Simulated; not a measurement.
**TlCrTe2: parallel and opposed starts**

Wanted: the moments of TlCrTe2 and the energy of each order that was tried.

Calculated with an electronic-structure code; PBEsol with U = 3.5 eV on Cr d; plane-wave spin-polarised DFT, collinear, PAW, self-consistent single point; PAW set soft_1.

### 1. Starting point

Symmetry: P-3m1, No. 164, trigonal system. Conventional cell: a = 4.110 Å, b = 4.110 Å, c = 7.949 Å, α = 90.00°, β = 90.00°, γ = 120.00°. Nearest to Cr lie 6 Te at 2.78 Å. Tl has 6 Te at 3.46 Å nearest. Nearest to Te lie 3 Cr at 2.78 Å and 3 Tl at 3.46 Å. Farther neighbours and most contacts between anions are not listed.

Coordinates:

```cif
data_structure
_symmetry_space_group_name_H-M 'P-3m1'
_symmetry_Int_Tables_number 164
_cell_length_a 4.1098
_cell_length_b 4.1098
_cell_length_c 7.9489
_cell_angle_alpha 90.000
_cell_angle_beta 90.000
_cell_angle_gamma 120.000
_cell_volume 116.27
loop_
_atom_site_label
_atom_site_type_symbol
_atom_site_symmetry_multiplicity
_atom_site_Wyckoff_symbol
_atom_site_fract_x
_atom_site_fract_y
_atom_site_fract_z
_atom_site_occupancy
Cr1 Cr 1 b 0.00000 0.00000 0.50000 1
Tl1 Tl 1 a 0.00000 0.00000 0.00000 1
Te1 Te 2 d 0.66667 0.33333 0.68330 1
```

### 2. Run 1 (ferro +)

The first start has every moment pointing the same way.

The input, input.yaml:

```yaml
crystal:
  lattice:
    - [4.1098329924, 0.0, 0.0]
    - [-2.0549164962, 3.5592197767, 0.0]
    - [0.0, 0.0, 7.94888338]
  atoms:
    - { symbol: Cr, position: [0.0, 0.0, 0.5], spin: 3.0 }
    - { symbol: Tl, position: [0.0, 0.0, 0.0] }
    - { symbol: Te, position: [0.66666667, 0.33333333, 0.68330262] }
    - { symbol: Te, position: [0.33333333, 0.66666667, 0.31669738] }
magnetization:
  spin_polarized: true
kpoints:
  mp_grid: { grid: [8, 8, 4] }
hamiltonian:
  xc: pbesol
  hubbard: { sites: [{ species: Cr, l: d, u_eff: 3.5 }] }
  pseudopotentials: { kind: paw, paw: { folder: soft_1 }, xc_functional: pbe }
scf:
  occupations: { method: fermi_dirac, width: 0.05 }
checkpoint:
  write: ground.run
  compress: false
  write_wavefunctions: false
  write_every: 100000
```

Started as:

```bash
$ dft run input.yaml --threads 4 --pin off --max-ram 8192MiB --backend cpu --events-out ev --progress --plain --runs-dir out
```

Numbers of over 12 decimals in the logs are rounded to 6 here.

The program printed:

```text
Cr: projections on atomic orbitals take those of the free atom [Ne] 3s2 3p6 3d5 4s1, of charge +0.00 (hamiltonian.pseudopotentials.projection_atoms); the dataset's partial waves leave at most 7.0e-7 of an orbital's norm unspanned inside its sphere
Tl: projections on atomic orbitals take those of the free atom [Xe 4f14] 5d10 6s2 6p1, of charge +0.00 (hamiltonian.pseudopotentials.projection_atoms); the dataset's partial waves leave at most 3.1e-5 of an orbital's norm unspanned inside its sphere
Te: projections on atomic orbitals take those of the free atom [Kr] 4d10 5s2 5p4, of charge +0.00 (hamiltonian.pseudopotentials.projection_atoms); the dataset's partial waves leave at most 7.8e-6 of an orbital's norm unspanned inside its sphere
Engine: dft, aarch64-unknown-linux-gnu
Pseudopotentials: kind: paw
Pseudopotential: Cr, paw, valence charge 14, recommended cutoff 420 eV (normal), soft_1/Cr.paw
Pseudopotential: Tl, paw, valence charge 13, recommended cutoff 420 eV (normal), soft_1/Tl.paw
Pseudopotential: Te, paw, valence charge 16, recommended cutoff 420 eV (normal), soft_1/Te.paw
Functional definition: PBEsol
  exchange = pbesol_x
  correlation = pbesol_c
Crystal: 4 atoms, lattice volume = 116.275 Å³
Basis set: ecut = 420 eV, 2259 PW (Γ)
Bands: 38, of which v1, the nominal top of the filled ones, is band 30 counted from 1 (29 counted from 0)
Symmetry: 12 space group operations
Space group: P-3m1 (ITA 164), of the structure as read, at distance tolerance 4.9e-5 Å
Magnetic group: BNS 164.85 (UNI 1315), of the structure as read, at distance tolerance 4.9e-5 Å
k-points: 35 of 256
Non-local potential: Cr, projectors of the file, l = 0: 3, l = 1: 2, l = 2: 3, l = 3: 1
Non-local potential: Tl, projectors of the file, l = 0: 2, l = 1: 2, l = 2: 2, l = 3: 1
Non-local potential: Te, projectors of the file, l = 0: 2, l = 1: 2, l = 2: 2, l = 3: 1
PAW form: soft (Blöchl's): semilocal exchange-correlation on the pseudo side does not see the compensation charge
PAW frozen core: Cr, regenerated for the run's functional, and the local potential with it (the file was generated under x = pbe(κ = 0.804, μ = 0.219515), c = pbe(β = 0.066725))
PAW frozen core: Tl, regenerated for the run's functional, and the local potential with it (the file was generated under x = pbe(κ = 0.804, μ = 0.219515), c = pbe(β = 0.066725))
PAW frozen core: Te, regenerated for the run's functional, and the local potential with it (the file was generated under x = pbe(κ = 0.804, μ = 0.219515), c = pbe(β = 0.066725))
PAW one-centre angular grid: Cr, 590 points (default); XC on 64 Gauss nodes
PAW one-centre angular grid: Tl, 590 points (default); XC on 64 Gauss nodes
PAW one-centre angular grid: Te, 590 points (default); XC on 64 Gauss nodes
Initial density: superposition of atomic densities (chi_scale 0.1, normalization cell)
Starting moments: Σ|m| = 3 μB on 1 of 4 sites
Initial wavefunctions: pseudopotential atomic-orbital guess
Functional: x = pbesol(κ = 0.804, μ = 0.123457), c = pbesol(β = 0.046)
SCF iter   1: F=—  HF=-28449.288704 eV  |F-HF|=—  |Δ(HF+E_count)|=         —  Δρ=4.70e-2 (↑4.70e-2 ↓2.95e-2)  dr2=7.23e0  dr2_m=3.29e-1  M=3.016 μB ∫|m|=3.752 μB  β_m=1.00  ethr=3.10e-3  ⟨swp⟩=8.6  Hψ=12093  notcnv=0  defer=3
preconditioner: auto → Kerker (q_TF=auto, 2.437 Å⁻¹)  [metal: Δε(μ)=0.021 eV  Ē_g=10.090 eV  σ=0.050 eV  W_gap=0.10  n_scr=36 (ndim 8)  ℏωp=19.2 eV  f_vac=0.006  D(μ)=0.55/eV (n_scr^D=2)]
spin=Collinear: Kerker preconditioning applied to the charge; magnetization (m = ρ↑ − ρ↓) channel mixes plain (no charge-response kernel on spin).
SCF iter   2: F=—  HF=-28448.954065 eV  |F-HF|=—  |Δ(HF+E_count)|=   3.35e-1  Δρ=2.16e-2 (↑1.49e-2 ↓2.16e-2)  dr2=8.49e-1  dr2_m=2.78e-1  M=3.091 μB ∫|m|=4.455 μB  β_m=1.00  ethr=3.10e-3  ⟨swp⟩=3.1  Hψ=6278  notcnv=0  defer=118
SCF iter   3: F=—  HF=-28448.913477 eV  |F-HF|=—  |Δ(HF+E_count)|=   4.06e-2  Δρ=7.70e-3 (↑7.70e-3 ↓7.04e-3)  dr2=5.59e-1  dr2_m=1.67e-2  M=3.103 μB ∫|m|=4.646 μB  β_m=1.00  ethr=1.44e-3  ⟨swp⟩=2.1  Hψ=3276  notcnv=0  defer=115
SCF iter   4: F=—  HF=-28448.895749 eV  |F-HF|=—  |Δ(HF+E_count)|=   1.77e-2  Δρ=6.53e-3 (↑6.53e-3 ↓3.48e-3)  dr2=1.03e-1  dr2_m=3.19e-3  M=3.095 μB ∫|m|=4.651 μB  β_m=1.00  ethr=9.48e-4  ⟨swp⟩=3.1  Hψ=5267  notcnv=0  defer=116
SCF iter   5: F=—  HF=-28448.951505 eV  |F-HF|=—  |Δ(HF+E_count)|=   5.58e-2  Δρ=1.10e-2 (↑1.10e-2 ↓1.70e-3)  dr2=2.56e-1  dr2_m=3.15e-2  M=3.149 μB ∫|m|=4.802 μB  β_m=1.00  ethr=1.74e-4  ⟨swp⟩=3.2  Hψ=6149  notcnv=0  defer=100
SCF iter   6: F=—  HF=-28448.935429 eV  |F-HF|=—  |Δ(HF+E_count)|=   1.61e-2  Δρ=2.24e-3 (↑2.24e-3 ↓1.15e-3)  dr2=6.23e-3  dr2_m=2.44e-3  M=3.113 μB ∫|m|=4.747 μB  β_m=0.30  ethr=1.74e-4  ⟨swp⟩=2.8  Hψ=3817  notcnv=0  defer=101
SCF iter   7: F=—  HF=-28448.957116 eV  |F-HF|=—  |Δ(HF+E_count)|=   2.17e-2  Δρ=2.06e-3 (↑2.06e-3 ↓7.07e-4)  dr2=5.92e-3  dr2_m=1.32e-3  M=3.113 μB ∫|m|=4.748 μB  β_m=0.30  ethr=1.06e-5  ⟨swp⟩=1.6  Hψ=3203  notcnv=0  defer=101
Mixer restart at iter 7: flushing history
spin-set hold released at iteration 7 (site moments contracting): the magnetisation degrees of freedom join the quasi-Newton model from the next iteration; the mixer history was flushed
SCF iter   8: F=—  HF=-28448.967911 eV  |F-HF|=—  |Δ(HF+E_count)|=   1.08e-2  Δρ=1.09e-3 (↑1.09e-3 ↓5.09e-4)  dr2=2.37e-3  dr2_m=3.19e-4  M=3.115 μB ∫|m|=4.758 μB  β_m=0.65  ethr=1.00e-5  ⟨swp⟩=1.0  Hψ=2568  notcnv=0  defer=101
SCF iter   9: F=—  HF=-28448.978624 eV  |F-HF|=—  |Δ(HF+E_count)|=   1.07e-2  Δρ=3.42e-4 (↑2.90e-4 ↓3.42e-4)  dr2=5.69e-4  dr2_m=6.37e-6  M=3.116 μB ∫|m|=4.781 μB  β_m=0.62  ethr=4.01e-6  ⟨swp⟩=2.0  Hψ=4910  notcnv=0  defer=101
[...]
SCF 1 converged in 15 iterations: F = -28448.978672 eV  dr2 = 9.31e-9
  greatest PAW one-centre occupation: 1.000 electrons in one spin orbital (limit 2), on the Cr atom at site 0 (counted from 0), in its partial waves of l = 0
Symmetry: 4 space group operations
k-points: 78 of 256
Initial density: read from a saved state, or passed on in memory by an earlier SCF of this step, an earlier step, the calling program or the single point that the run made first
Starting moments: Σ|m| = 3 μB on 1 of 4 sites; this step starts from the density that it was given
[...]
preconditioner: auto → Kerker (q_TF=auto, 2.437 Å⁻¹)  [metal: Δε(μ)=0.035 eV  Ē_g=10.346 eV  σ=0.050 eV  W_gap=0.18  n_scr=36 (ndim 8)  ℏωp=19.2 eV  f_vac=0.024  D(μ)=0.99/eV (n_scr^D=2)]
spin=Collinear: Kerker preconditioning applied to the charge; magnetization (m = ρ↑ − ρ↓) channel mixes plain (no charge-response kernel on spin).
[...]
SCF iter   6: F=-28448.978672 eV  HF=-28448.978672 eV  |F-HF|=9.57e-10  |Δ(HF+E_count)|=   3.20e-7  Δρ=7.96e-7 (↑7.96e-7 ↓5.50e-7)  dr2=1.72e-9  dr2_m=2.10e-10  M=3.118 μB ∫|m|=4.798 μB  ethr=1.69e-10  ⟨swp⟩=2.1  Hψ=14825  notcnv=0
SCF iter   7: F=-28448.978672 eV  HF=-28448.978672 eV  |F-HF|=8.66e-10  |Δ(HF+E_count)|=  1.71e-10  Δρ=7.96e-7 (↑7.96e-7 ↓5.45e-7)  dr2=1.65e-9  dr2_m=2.18e-10  M=3.118 μB ∫|m|=4.798 μB  ethr=2.92e-12  ⟨swp⟩=1.0  Hψ=23626  notcnv=0
SCF 2 converged in 7 iterations: F = -28448.978672 eV  dr2 = 1.65e-9
SCF iter   1: F=—  HF=-28448.465402 eV  |F-HF|=—  |Δ(HF+E_count)|=         —  Δρ=2.00e-2 (↑2.00e-2 ↓8.18e-5)  dr2=4.90e-1  dr2_m=1.07e-1  M=3.106 μB ∫|m|=4.369 μB  ethr=1.69e-6  ⟨swp⟩=1.6  Hψ=46450  notcnv=0
preconditioner: auto → Kerker (q_TF=auto, 2.437 Å⁻¹)  [metal: Δε(μ)=0.045 eV  Ē_g=10.346 eV  σ=0.050 eV  W_gap=0.22  n_scr=36 (ndim 8)  ℏωp=19.2 eV  f_vac=0.024  D(μ)=0.84/eV (n_scr^D=2)]
spin=Collinear: Kerker preconditioning applied to the charge; magnetization (m = ρ↑ − ρ↓) channel mixes plain (no charge-response kernel on spin).
SCF iter   2: F=—  HF=-28448.983790 eV  |F-HF|=—  |Δ(HF+E_count)|=         —  Δρ=1.79e-3 (↑1.79e-3 ↓1.28e-3)  dr2=2.42e-2  dr2_m=4.15e-4  M=3.123 μB ∫|m|=4.800 μB  ethr=1.69e-6  ⟨swp⟩=1.1  Hψ=27222  notcnv=0
SCF iter   3: F=—  HF=-28448.979269 eV  |F-HF|=—  |Δ(HF+E_count)|=   4.52e-3  Δρ=1.26e-3 (↑1.26e-3 ↓3.48e-4)  dr2=4.52e-3  dr2_m=2.46e-4  M=3.114 μB ∫|m|=4.784 μB  ethr=1.69e-6  ⟨swp⟩=1.0  Hψ=18208  notcnv=0
SCF iter   4: F=—  HF=-28448.978694 eV  |F-HF|=—  |Δ(HF+E_count)|=   5.75e-4  Δρ=1.13e-4 (↑1.13e-4 ↓5.34e-5)  dr2=1.03e-4  dr2_m=2.55e-6  M=3.118 μB ∫|m|=4.798 μB  ethr=1.69e-6  ⟨swp⟩=1.0  Hψ=12828  notcnv=0
SCF iter   5: F=—  HF=-28448.978672 eV  |F-HF|=—  |Δ(HF+E_count)|=   2.22e-5  Δρ=2.88e-5 (↑2.88e-5 ↓1.20e-5)  dr2=1.55e-6  dr2_m=1.88e-7  M=3.118 μB ∫|m|=4.798 μB  ethr=1.74e-7  ⟨swp⟩=1.0  Hψ=12480  notcnv=0
SCF iter   6: F=—  HF=-28448.978672 eV  |F-HF|=—  |Δ(HF+E_count)|=   2.99e-7  Δρ=4.18e-6 (↑4.18e-6 ↓1.99e-6)  dr2=9.97e-8  dr2_m=5.58e-9  M=3.118 μB ∫|m|=4.798 μB  ethr=1.69e-10  ⟨swp⟩=2.2  Hψ=15120  notcnv=0
SCF iter   7: F=-28448.978672 eV  HF=-28448.978672 eV  |F-HF|=9.82e-10  |Δ(HF+E_count)|=   1.78e-8  Δρ=8.83e-7 (↑8.83e-7 ↓5.80e-7)  dr2=1.69e-9  dr2_m=3.41e-10  M=3.118 μB ∫|m|=4.798 μB  ethr=1.69e-10  ⟨swp⟩=1.0  Hψ=12971  notcnv=0
SCF iter   8: F=-28448.978672 eV  HF=-28448.978672 eV  |F-HF|=1.11e-9  |Δ(HF+E_count)|=  8.73e-11  Δρ=8.84e-7 (↑8.84e-7 ↓6.04e-7)  dr2=1.83e-9  dr2_m=3.36e-10  M=3.118 μB ∫|m|=4.798 μB  ethr=2.87e-12  ⟨swp⟩=1.5  Hψ=18427  notcnv=0
SCF 3 converged in 8 iterations: F = -28448.978672 eV  dr2 = 1.83e-9
an SCF from another whole filling of 1 corrected shell (1 electron), with 8 of the crystal's symmetry operations given up (78 k-points in place of 35), reached no lower state that the run goes on to. This is no proof of a minimum. Whole fillings of corrected shells: 2 of 2 tried, 0 with no close
SCF converged after 15 iterations
Magnetization: 3.1179 μB (31.0590 up, 27.9410 down)
Absolute magnetization: 4.8018 μB (∫|ρ↑−ρ↓|, with the PAW one-centre terms)
Spin contamination: 0.5818 ħ² per cell (⟨S²⟩ above its minimum at these occupations)
Per-site moments (μB) at R_I (Å): [(3.609595, 1.148591), (-0.040148, 1.427005), (-0.245063, 1.148591), (-0.245063, 1.148591)]
Free energy (F): -28448.978672 eV
Harris-Foulkes:  -28448.978672 eV  (|F-HF|=9.42e-9)
Internal energy: -28448.969851 eV  (E = F + TS)
E sigma→0 (E₀):  -28448.974261 eV
Entropy (-TS):   -0.008821 eV (-2.205 meV/atom)
Fermi energy:    9.166594 eV
--- Per-component energies (eV) ---
  E_band       = -787.951890
  E_kinetic    = 911.035494
  E_local      = -6465.368603  (includes V_loc(G=0)·N_el)
  E_nonlocal   = 506.485589
  E_hartree    = 3025.072962
  E_xc         = -540.427651
  E_vxc        = -471.230746  (∫ρ·V_xc dr)
  E_hubbard    = 1.470174  (on-site DFT+U / exact-exchange correction)
  E_vhub       = -5.562312  (the Hubbard potential's part of the band-sum identity)
  E_paw        = -20422.664248  (= ΣΔE_a)
  E_vpaw       = -1313.453323  (= ΣTr[D̂ρ^β])
  E_aug_tail   = 0.000998  (compensation charges beyond the density's cutoff)
  E_ewald      = -5465.522521
  E_core_change = 0.947955  (= ΣΔE_core)
  E_smearing   = -0.008821  (= −TS)
  E_closure    = -0.000000  (closes the sum)
  Σ components = -28448.978672   (vs F -28448.978672, Δ=0.00e0)
Occupation matrices written to <dir>
```

Wall time 1.9 min (4 threads of Arm Neoverse V2, shared host); peak memory 1.8 GiB.

In the SCF lines HF is the Harris–Foulkes energy and dr2 the Hartree energy of the density residual, in eV; the loop may stop once dr2 is under the threshold and the program's other checks hold. Hψ counts applications of the Hamiltonian.

Site moment by atom:

```csv
atom,site moment (μB)
Cr1,3.61
Tl2,-0.04
Te3,-0.25
Te4,-0.25
```

The run ends ferromagnetic, with moments up to 3.61 μB.

### 3. Run 2 (antiferro q=(0,1/2,0) +−)

Wavevectors q are in fractions of the reciprocal vectors of the first cell as typed.

Now an order with opposed moments, at the same cutoff and smearing.

To compare like with like, the orbital state of the lowest run so far is carried over.

The cell is doubled to 8 atoms to hold this order.

The input, input.yaml:

```yaml
crystal:
  lattice:
    - [4.1098329924, 0.0, 0.0]
    - [-4.1098329924, 7.1184395534, 0.0]
    - [0.0, 0.0, 7.94888338]
  atoms:
    - { symbol: Cr, position: [0.0, 0.0, 0.5], spin: 3.0 }
    - { symbol: Cr, position: [0.0, 0.5, 0.5], spin: -3.0 }
    - { symbol: Tl, position: [0.0, 0.0, 0.0] }
    - { symbol: Tl, position: [0.0, 0.5, 0.0] }
    - { symbol: Te, position: [0.66666667, 0.166666665, 0.68330262] }
    - { symbol: Te, position: [0.66666667, 0.666666665, 0.68330262] }
    - { symbol: Te, position: [0.33333333, 0.333333335, 0.31669738] }
    - { symbol: Te, position: [0.33333333, 0.833333335, 0.31669738] }
magnetization:
  spin_polarized: true
kpoints:
  mp_grid: { grid: [8, 4, 4] }
hamiltonian:
  xc: pbesol
  hubbard:
    occupation_matrices:
      a0_more:
        matrix:
          - [0.9841, 0.0, 0.0, 0.0, 0.0]
          - [0.0, 0.8119, 0.0, 0.0, 0.1276]
          - [0.0, 0.0, 0.8119, 0.1276, 0.0]
          - [0.0, 0.0, 0.1276, 0.8947, 0.0]
          - [0.0, 0.1276, 0.0, 0.0, 0.8947]
      a0_less:
        matrix:
          - [0.035, 0.0, 0.0, 0.0, 0.0]
          - [0.0, 0.1242, 0.0, 0.0, -0.0664]
          - [0.0, 0.0, 0.1242, -0.0664, 0.0]
          - [0.0, 0.0, -0.0664, 0.089, 0.0]
          - [0.0, -0.0664, 0.0, 0.0, 0.089]
    sites:
      - { site: 0, l: d, u_eff: 3.5, starting_ns: [{ spin: up, occupation_matrix: a0_more }, { spin: down, occupation_matrix: a0_less }] }
      - { site: 1, l: d, u_eff: 3.5, starting_ns: [{ spin: up, occupation_matrix: a0_less }, { spin: down, occupation_matrix: a0_more }] }
  pseudopotentials: { kind: paw, paw: { folder: soft_1 }, xc_functional: pbe }
scf:
  occupations: { method: fermi_dirac, width: 0.05 }
  lower_state_search: "off"
checkpoint:
  write: ground.run
  compress: false
  write_wavefunctions: false
  write_every: 100000
```

The program printed:

```text
[...]
Crystal: 8 atoms, lattice volume = 232.549 Å³
Basis set: ecut = 420 eV, 4537 PW (Γ)
Bands: 75, of which v1, the nominal top of the filled ones, is band 59 counted from 1 (58 counted from 0)
[... 1 set-up line as in the run before ...]
[...]
k-points: 46 of 128
[...]
Starting moments: Σ|m| = 6 μB on 2 of 8 sites
Starting magnetic order: antiferromagnet; a translation exchanges its spin sublattices: spin-degenerate at every k-point
[...]
SCF iter   1: F=—  HF=-56899.329729 eV  |F-HF|=—  |Δ(HF+E_count)|=         —  Δρ=4.09e-2 (↑4.09e-2 ↓4.09e-2)  dr2=1.57e1  dr2_m=7.27e-1  M=0.000 μB ∫|m|=7.173 μB  β_m=1.00  ethr=3.10e-3  ⟨swp⟩=6.1  Hψ=13206  notcnv=0  defer=61
[...]
SCF iter  13: F=-56897.797855 eV  HF=-56897.797855 eV  |F-HF|=9.92e-9  |Δ(HF+E_count)|=   4.77e-8  Δρ=1.59e-6 (↑1.59e-6 ↓1.59e-6)  dr2=2.13e-8  dr2_m=1.75e-9  M=0.000 μB ∫|m|=8.870 μB  ethr=8.47e-11  ⟨swp⟩=3.0  Hψ=6897  notcnv=0
SCF 1 converged in 13 iterations: F = -56897.797855 eV  dr2 = 2.13e-8
[...]
SCF converged after 13 iterations
Magnetization: 0.0000 μB (59.0000 up, 59.0000 down)
Absolute magnetization: 8.8661 μB (∫|ρ↑−ρ↓|, with the PAW one-centre terms)
[...]
Per-site moments (μB) at R_I (Å): [(3.582056, 1.148591), (-3.582056, 1.148591), (0.016745, 1.427005), (-0.016745, 1.427005), (-0.074887, 1.148591), (0.074887, 1.148591), (0.074887, 1.148591), (-0.074887, 1.148591)]
Free energy (F): -56897.797855 eV
[...]
Internal energy: -56897.772912 eV  (E = F + TS)
E sigma→0 (E₀):  -56897.785383 eV
Entropy (-TS):   -0.024943 eV (-3.118 meV/atom)
Fermi energy:    9.191521 eV
[...]
--- Specified on-site occupations, and those of the state reported ---
  electrons in the specified blocks: 9.7174 specified, 9.7008 found
  site 0 (l=d) ↑: largest change of an orbital's occupation 0.0106; electrons 4.3973 specified, 4.3861 found; spectral distance 0.0141
  site 1 (l=d) ↓: largest change of an orbital's occupation 0.0106; electrons 4.3973 specified, 4.3861 found; spectral distance 0.0141
[...]
Occupation matrices written to <dir>
```

The job ended after 14 s (4 threads; peak memory 1.6 GiB; 55 s of CPU time).

Site moment by atom:

```csv
atom,site moment (μB)
Cr1,3.58
Cr2,-3.58
Tl3,0.02
Tl4,-0.02
Te5,-0.07
Te6,0.07
Te7,0.07
Te8,-0.07
```

The run ends antiferromagnetic, with moments up to 3.58 μB, 19.9 meV an atom above the first run in free energy.

### 4. Ranking

Lowest of the starts tried; no proof of the ground state. Ranking, by row:

```csv
typed order,final state,order kept,energy over the lowest (meV an atom),energy (meV a magnetic atom),largest moment (μB),net moment (μB a cell),atoms
ferro +,ferromagnetic,yes,0,0,3.61,3.118,4
"antiferro q=(0,1/2,0) +-",antiferromagnetic,yes,19.94,79.75,3.582,0,8
```

### 5. Results

```
lowest state found                : ferromagnetic (typed ferro +)
largest site moment in that state : 3.61 μB
net moment a cell in that state   : 3.12 μB
next state                        : antiferromagnetic, 79.7 meV a magnetic atom higher
```

In words: Of the runs that finished, the ferromagnetic state from the start «ferro +» lies lowest, with moments up to 3.61 μB, 80 meV a magnetic atom below the next, an antiferromagnetic state. The moments on Cr change by no more than 1 % between the orders, so they keep their size. A coupling run on the lowest state with moments reads a negative rotation (-21 meV a cell at q = (0.00, 0.00, -0.50) of its cell, a point of a coarse mesh), so another order, collinear or not, may lie lower; for orders in the ranking the self-consistent energies outweigh this reading.

To bear in mind: Only free energies at a smearing of 0.05 eV are compared; with states at the Fermi level the differences shift at zero width. Only 2 distinct end states were reached, which is no proof of the ground state: further patterns and wavevectors are not in the ranking. The cell is a computed entry of a database, at its computed volume; whether it is the phase that this substance takes at low temperature was not checked, so the results belong to this structure alone. This state has no gap, for one spin at least. Whether the real crystal is a metal was not checked: correlation or a distortion that this level or cell lacks can open a gap in such compounds, and a U can create order in a metal.

[Logs and program files are shortened in this print: banners, set-up blocks, solver, clock and traceback lines can be left out without a mark of their own.]

[Logs are printed without paths, hosts, clocks, repeated set-up lines and the standing remarks that a program may print on its own settings, such as how far it seeks lower states.]

[Hosts, paths, dates, database ids (printed as entryN), source tags and the programs' standing remarks are cut or masked in the printed files.]

[Where a cell is said to come from a database of computed structures, the database is the Materials Project.]
